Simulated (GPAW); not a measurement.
# A resonance of the Se K edge of MoSe2 (R3m) against bond length

The cell was scaled uniformly, with the atoms at fixed fractional places, and the Se K spectrum of atom 2 (3 Mo at 2.49 Å (pyramidal, site symmetry 3m) at V × 1) was computed each time (GPAW, LDA, full core hole (charged cell), 9-atom cell with 5.7 Å between holes, 5×5×4 k points, dipole transitions, Gaussian full width 2.33 eV up to 4 eV, rising linearly to 3.5 eV at 25 eV). One of the maxima over 12 eV that can be followed through the series is drawn at random; its energy counts from each run's own zero, the lowest empty level, and is refined by a parabola through three grid points.

| volume | nearest distance R (Å) | maximum (eV) |
| --- | --- | --- |
| V × 0.94 | 2.444 | ? |
| V × 0.97 | 2.470 | 19.67 |
| V × 1 | 2.495 | 19.40 |
| V × 1.03 | 2.519 | 19.17 |
| V × 1.06 | 2.544 | 18.97 |

Q: A scattering resonance should follow E = a + b/R². Fit this to the given rows and predict the maximum at V × 0.94.

With x = 1/R²: 0.16391, 0.16064, 0.15760 and 0.15451 Å⁻², mean 0.15917; the mean of E is 19.303 eV. Σ(x − x̄)(E − Ē) = 0.003643 and Σ(x − x̄)² = 4.881e-05, so b = 74.6 eV Å² and a = 19.303 − 74.6 × 0.15917 = 7.42 eV. The line passes the given rows within 0.02 eV. At R = 2.444 Å, x = 0.16742 and E = 19.92 eV. The run gives 19.96 eV: the extrapolation misses by -0.04 eV, against a total move of 0.99 eV over the series. The offset a shouldn't be read as the rule's energy origin: the zero itself moves with volume. Over so small a range of R any smooth trend fits this form. The script folds with a Gaussian, whereas the core hole's own line is a Lorentzian, so the onset is too steep and the first peak too high. The crystal has 2 inequivalent Se sites and not all are shown here, while a measurement adds them all.

Measured cost of this study's runs, whether or not they are used above (GPAW, LDA, MoSe2, cutoff 430 eV), all on 4 MPI ranks of Arm Neoverse V2, shared host:

| run | atoms | k-mesh | spectrum's k-mesh | empty bands | core hole | wall time |
| --- | --- | --- | --- | --- | --- | --- |
| SCF | 3 | 9×9×9 | – | – | – | 78 s |
| core-level spectrum | 9 | 4×4×3 | 5×5×4 | 126 | FCH | 2.6 min |
| core-level spectrum | 9 | 4×4×3 | 5×5×4 | 120 | FCH | 2.3 min |
| core-level spectrum | 9 | 4×4×3 | 5×5×4 | 123 | FCH | 2.4 min |
| core-level spectrum | 9 | 4×4×3 | 5×5×4 | 129 | FCH | 2.7 min |
| core-level spectrum | 9 | 4×4×3 | 5×5×4 | 133 | FCH | 2.8 min |

[Hosts, paths, dates, database ids (printed as entryN), source tags and the programs' standing remarks are cut or masked in the printed files.]

[Lists of maxima count a maximum above −3 eV only where it reaches 4 % of the highest in the window and stands out from its surroundings by 2 % of it (1.5 % where it reaches 55 %); shoulders and weaker maxima are passed over, and of the rest the first, up to two pre-edge ones and the few strongest are named.]
